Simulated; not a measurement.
# The substitutional impurity Mg_Sr in SrO (Fm-3m) at charge +1, part 2 of 2

Aim: the structure, spin and electronic states of Mg_Sr in SrO (Fm-3m) with charge +1. The model is a cell of 54 host atoms with 1 Sr taken out and 1 Mg put in.

Plane-wave PAW DFT, r2SCAN; relaxation and single points of a defect supercell at fixed charge in a uniform background.

So far: The starting structure; Relaxation, r2SCAN.

### 3. Single point on the relaxed structure

Level of this step: plane-wave PAW DFT, r2SCAN; single point of a charged defect supercell on the structure relaxed with r2SCAN; PAW set soft_1.

The relaxed structure is kept and the sampling changed to a 2×2×2 shifted mesh. This run also reports how far each state near the gap is spread, and the spin density at the nuclei.

The sampling is now a 2×2×2 shifted mesh.

qp1_M1.point/input.yaml reads:

```yaml
crystal:
  checkpoint: "../qp1_M1.relax.run"
  host: checkpoint
total_charge: 1
basis:
  ecutwfc: 500
  xc_grid: 2
hamiltonian:
  xc: r2scan
  pseudopotentials: { kind: paw, paw: { folder: soft_1 } }
kpoints:
  mp_grid: { grid: [2, 2, 2], shift: [0.5, 0.5, 0.5] }
magnetization:
  spin_polarized: true
  initial_magnetization: 1
  spin_locking: { lock_magnetization: hard }
scf:
  occupations: { method: fermi_dirac, width: 0.01 }
  max_iter: 80
output:
  forces: true
  eigenvalues: true
  charged_corrections:
    epsilon: 3.86
    static_epsilon: 21.43
    defect_position: [0.5, 0.5, 0.5]
  eigenstates: { localisation: true }
  populations: true
  efg: {}
checkpoint:
  read: "../qp1_M1.relax.run"
  write: "../qp1_M1.point.run"
  compress: false
  write_wavefunctions: false
  write_every: 100000
```

The run is started by

```console
dft run input.yaml --threads 4 --pin off --max-ram 15073MiB --backend cpu --events-out ev --progress --plain --runs-dir out
```

Numbers of over 12 decimals in the logs are rounded to 6 here.

Log:

```text
[...]
crystal.checkpoint: the structure is that of <dir>, a `relax` run, at its step 12: its result, under r2scan at a charge of 1 e; 54 atoms read, 0 with a starting moment; crystal.structure_sha256 for this input is
Sr: output.efg is read without spin–orbit coupling, which moves field gradients at and beside such atoms by some per cent and up to a factor of two; PAW files take it under magnetization.noncollinear and magnetization.spin_orbit
[...]
Crystal: 54 atoms, lattice volume = 927.516 Å³
Basis set: ecut = 500 eV, 23505 PW (Γ), exchange–correlation on 160×160×160 points (8 copies of the dense FFT grid, shifted against one another)
Bands: 270, of which v1, the nominal top of the filled ones, is band 216 counted from 1 (215 counted from 0)
Symmetry: 1 space group operations
[...]
k-points: 4 of 8 (time reversal used)
[...]
Stability of the state it starts from, as read at its close in the collinear treatment: not read, because the mixer in use, unlike msr1, does not test its closes by its own steps (another_mixer); its run was given moments
Starting moments: Σ|m| = 1 μB on 54 of 54 sites; this step starts from the density that it was given
[...]
SCF iter   1: F=—  HF=-109807.807246 eV  |F-HF|=—  |Δ(HF+E_count)|=         —  Δρ=1.63e-3 (↑2.50e-4 ↓1.63e-3)  dr2=1.27e-2  dr2_τ=1.77e-4  dr2_m=5.53e-3  M=1.000 μB ∫|m|=1.218 μB  β_m=1.20  ethr=2.67e-6  ⟨swp⟩=15.5  Hψ=21088  notcnv=0  defer=3
[...]
spin=Collinear: Kerker preconditioning applied to the charge; magnetization (m = ρ↑ − ρ↓) channel mixes plain (no charge-response kernel on spin).
SCF iter   2: F=—  HF=-109807.810834 eV  |F-HF|=—  |Δ(HF+E_count)|=   3.59e-3  Δρ=1.04e-3 (↑5.83e-4 ↓1.04e-3)  dr2=1.10e-2  dr2_τ=5.57e-5  dr2_m=5.20e-4  M=1.000 μB ∫|m|=1.215 μB  β_m=1.20  ethr=2.67e-6  ⟨swp⟩=2.0  Hψ=4038  notcnv=0  defer=283  κ⁻¹=1.0e0(r=1)
[...]
SCF iter  19: F=-109807.814620 eV  HF=-109807.814620 eV  |F-HF|=2.79e-9  |Δ(HF+E_count)|=   6.24e-9  Δρ=7.26e-7 (↑6.96e-7 ↓7.26e-7)  dr2=2.00e-8  dr2_τ=1.74e-10  dr2_m=2.95e-10  M=1.000 μB ∫|m|=1.211 μB  ethr=9.79e-12  ⟨swp⟩=2.8  Hψ=4265  notcnv=0
SCF 1 converged in 19 iterations: F = -109807.814620 eV  dr2 = 2.00e-8
[...]
this state was not tested for a lower state beside it, because the mixer in use, unlike msr1, does not test its closes by its own steps (another_mixer; see scf.mixing.algorithm and scf.lower_state_search)
SCF converged after 19 iterations
Magnetization: 1.0000 μB (216.0000 up, 215.0000 down)
Absolute magnetization: 1.2095 μB (∫|ρ↑−ρ↓|, with the PAW one-centre terms)
[...]
Per-site moments (μB) at R_I (Å): [(-0.000777214, 1.062575), (0.024200, 1.048539), (-0.000822061, 1.062883), [... 51 left out ...]
Free energy (F): -109807.814620 eV
[...]
Internal energy: -109807.804876 eV  (E = F + TS)
E sigma→0 (E₀):  -109807.809748 eV
Entropy (-TS):   -0.009744 eV (-0.180 meV/atom)
Fermi energy:    7.193744 (↑ 9.295865, ↓ 7.193744) eV
[...]
--- Forces (eV/Å), atoms counted from 1 ---
  atom   1  Sr     0.00284238     0.02827193    -0.00354954
  atom   2  O      0.01635294     0.00896314     0.01930273
  [... 12 atoms left out ...]
  atom  15  Sr     0.02282642     0.00793433    -0.00608576
  [... 11 atoms left out ...]
  atom  27  Mg     0.00917673     0.02646171     0.02420846
  [... 2 atoms left out ...]
  atom  30  O      0.00125236    -0.01097841    -0.01481237
  atom  31  Sr    -0.00585674     0.01575502     0.01980304
  [... 1 atom left out ...]
  atom  33  Sr    -0.00945486     0.00004952    -0.00592654
  atom  34  O      0.00205586     0.00130699     0.00221538
  [... 1 atom left out ...]
  atom  36  O     -0.00960602    -0.00548205    -0.00405832
  [... 9 atoms left out ...]
  atom  46  O     -0.01483630    -0.01417104    -0.00387254
  [... 1 atom left out ...]
  atom  48  O      0.00002799     0.00575217    -0.00707752
  [... 3 atoms left out ...]
  atom  52  O     -0.00144028    -0.00983907    -0.01437510
  [... 2 atoms left out ...]
  max |Σ_I F_I| component: 1.23e-2 eV/Å
--- PAW observables at the nuclei: V_zz in 10²¹ V/m², potentials from the cell's mean, atoms counted from 1 ---
  [... 28 lines on atoms farther from the defect left out ...]
  atom  15  Sr V_zz =    +0.301690   η = 0.6394   by run symmetry: allowed
            electrostatic potential = -5511.007699 V   contact ρ = 414135.670106 e/Å³   contact ρ_s (e/Å³): all electrons -0.095726, valence -0.093708
  [... 22 lines on atoms farther from the defect left out ...]
  atom  27  Mg V_zz =    +1.974847   η = 0.0334   by run symmetry: allowed
[...]
atom  30  O  V_zz =    +2.562223   η = 0.2396   by run symmetry: allowed
[...]
atom  31  Sr V_zz =    +0.375886   η = 0.4088   by run symmetry: allowed
[...]
atom  33  Sr V_zz =    +0.381373   η = 0.2282   by run symmetry: allowed
[...]
atom  34  O  V_zz =    +2.129200   η = 0.4007   by run symmetry: allowed
[...]
atom  36  O  V_zz =    +2.340482   η = 0.4156   by run symmetry: allowed
[...]
atom  46  O  V_zz =    +2.572876   η = 0.2538   by run symmetry: allowed
[...]
atom  48  O  V_zz =    +2.636071   η = 0.1277   by run symmetry: allowed
[...]
atom  52  O  V_zz =    +2.347673   η = 0.3923   by run symmetry: allowed
[...]
--- Charged-cell corrections in eV (Makov–Payne, q = +1.000 e, ε = 3.860 of the electrons, 21.430 with the ions) ---
[...]
E_corr1          = +0.552417  (monopole, q²α_M/2εL)
  F Makov-Payne    = n/a  (the rows are of the electrons' constant alone; dft place-levels tells what screens the charge)
[...]
--- Band table (eV; the first three rows and the last of 8) ---
[...]
[... further k-points left out ...]
--- Löwdin populations: 54 sites ---
  site symbol       q [e]    m [muB]
     0     Sr      8.3289    -0.0017
     1      O      7.3567     0.0253
  [... 12 atoms left out ...]
    14     Sr      8.3275    -0.0019
  [... 11 atoms left out ...]
    26     Mg      8.4740    -0.0026
  [... 2 atoms left out ...]
    29      O      7.3667     0.0200
    30     Sr      8.3275    -0.0019
  [... 1 atom left out ...]
    32     Sr      8.3273    -0.0021
    33      O      7.3391     0.0527
  [... 1 atom left out ...]
    35      O      7.3349     0.0620
  [... 9 atoms left out ...]
    45      O      7.3657     0.0211
  [... 1 atom left out ...]
    47      O      7.3636     0.0234
  [... 3 atoms left out ...]
    51      O      7.3351     0.0626
  [... 2 atoms left out ...]
  spilling = 0.017412 (of n_electrons = 431.000000)
```

Elapsed: 7.3 min, on 4 threads of Arm Neoverse V1, shared host; peak memory 6.4 GiB.

The column dr2 measures how far the density is from self-consistency, as an energy; F and HF (Harris–Foulkes) agree once it is small.

Under r2SCAN at a 2×2×2 shifted mesh the largest force component on this structure is 0.04 eV/Å.

States next to the filling edge at the first k-point, on the run's own zero (eigenstates.tsv). The participation number counts the atoms that a state is spread over, of 54; bands count from 0.

```tsv
spin	band	energy (eV)	occupation	participation	largest share on	share
down	208	7.119	1.00	25.9	O52	0.06
down	209	7.128	1.00	24.1	O36	0.08
down	210	7.135	1.00	25.2	O34	0.08
down	211	7.144	0.99	24.4	O44	0.07
down	212	7.149	0.99	25.3	O42	0.07
down	213	7.166	0.94	22.5	O34	0.10
down	214	7.240	0.01	28.5	O8	0.05
down	215	7.248	0.01	28.0	O52	0.06
down	216	11.680	0.00	47.7	Sr23	0.03
down	217	11.682	0.00	47.6	Sr5	0.03
down	218	11.716	0.00	47.6	Sr1	0.03
up	210	7.056	1.00	25.8	O42	0.07
up	211	7.057	1.00	26.9	O52	0.06
up	212	7.070	1.00	22.6	O34	0.08
up	213	7.078	1.00	27.4	O34	0.06
up	214	7.148	1.00	28.4	O32	0.05
up	215	7.150	1.00	29.0	O34	0.05
up	216	11.681	0.00	47.7	Sr37	0.03
up	217	11.682	0.00	47.6	Sr5	0.03
up	218	11.717	0.00	47.6	Sr1	0.03
up	219	11.965	0.00	40.8	Mg27	0.08
up	220	12.153	0.00	46.4	Sr5	0.04
```

Valence electrons by atom (Löwdin), nearest atoms first, with the excess over far atoms of the same element, which can also hold differences between inequivalent host sites (the log counts sites from 0):

```tsv
atom	distance from the centre (Å)	electrons	excess
Mg27	0.44	8.474	-
O48	2.31	7.364	0.013
O46	2.31	7.366	0.015
O30	2.32	7.367	0.016
O34	2.62	7.339	-0.012
O36	2.65	7.335	-0.016
O52	2.65	7.335	-0.016
Sr31	3.58	8.327	0.000
```

The largest moments in the atoms' spheres: O52 0.06, O36 0.06, O34 0.05, O44 0.05, O12 0.05, O14 0.04 μB.

Isotropic hyperfine couplings from the contact spin densities (Fermi contact term with core polarisation, no dipolar part), the largest:

```tsv
atom	isotope	distance from the centre (Å)	contact spin density (e/Å³)	A (MHz)
O52	17O	2.65	0.0503	-4.5
O36	17O	2.65	0.0498	-4.5
O34	17O	2.62	0.0413	-3.7
O44	17O	5.77	0.0412	-3.7
O12	17O	5.77	0.0411	-3.7
O14	17O	5.77	0.0369	-3.3
O22	17O	4.46	0.0365	-3.3
O6	17O	5.75	0.0352	-3.2
O42	17O	4.48	0.0351	-3.2
O28	17O	4.46	0.0350	-3.1
```

From the caveats of place-levels on the r2SCAN run of this state at a 2×2×2 shifted mesh, each cut to its opening words:

- charge +1 (1 μB): it parts from the run at its places by a charge that spreads by about 4.2 Å along one vector (1.5 Å or more is wide), by its potential at epsilon 3.86, taken [...]
- charge +1 (1 μB): a band-filling correction moves a carrier to the host's band edge, which changes its energy by -0.115 eV
- charge +1 (1 μB): its alignment with the host at atomic sites is doubtful: the cell is too small to show whether the defect's potential has decayed: take a larger one
- charge +1 (1 μB): the far atoms show a dipole or second moment of the defect's charge, for which the correction takes or leaves out 0.116 eV: further moments aren't read, and [...]
- charge +1 (1 μB): flagged: stability check not made

### 4. Outcome

| Item | Value |
| --- | --- |
| charge | +1 |
| total moment | 1.00 μB, locked in the input |
| energy gained in the first finished relaxation of this state as set up | 0.89 eV, from the randomly displaced start |
| largest displacement from the ideal sites | 0.45 Å |
| neighbours of Mg27 | O 2.08, O 2.09, O 2.09, O 2.90, O 2.92, O 2.94 Å |
| move of Mg27 off its site | 0.45 Å |
| states at the filling edge | filled in part |
| largest moment in an atom's sphere | 0.06 μB on O52; 1 other comes within a tenth of that |

**Reading.** At charge +1 the cell relaxes by 0.89 eV from its start (a figure that depends in part on that start) in its first finished relaxation; after the last one (r2SCAN) atoms stand up to 0.45 Å from the ideal sites. place-levels (r2SCAN) holds charge +1 at 1 μB, and puts (+1/0) at 0.00 eV (with band filling) above the valence top, with a gap of 3.80 eV. The energy fell by 0.893 eV from the randomly displaced start; against the sites as typed, Mg27 ends farthest off, by 0.45 Å, once the mean shift is taken out. Against a neutral run at the same places, place-levels reads the difference in charge as wide (4.18 Å where it is widest against the cell, wide from 1.55 Å); the carrier so read can be that of either run. Under r2SCAN at a 2×2×2 shifted mesh, some levels at the filling edge are filled in part, under a smearing of 0.01 eV. Under r2SCAN at a 2×2×2 shifted mesh, the place-levels run that reads this state adds a band-filling term of -0.11 eV, which it does where it finds carriers beyond a band edge of the host. Under r2SCAN the spin or a carrier reads as spread out; as far as it is, those hyperfine couplings shrink as the cell grows and aren't those of a centre alone. Keep in mind: r2SCAN makes the gap too small and tends to spread out bound carriers.

[Logs are printed without paths, hosts, clocks, repeated set-up lines and the standing remarks that a program may print on its own settings, such as how far it seeks lower states.]

[Hosts, paths, dates, database ids (printed as entryN), source tags and the programs' standing remarks are cut or masked in the printed files.]

[A defect's name tells the site on which it was built; relaxed atoms can leave that site.]

[For some hosts the program warned that the k-mesh of the response run may be too coarse for force constants and the static dielectric constant; such warnings are not shown here.]
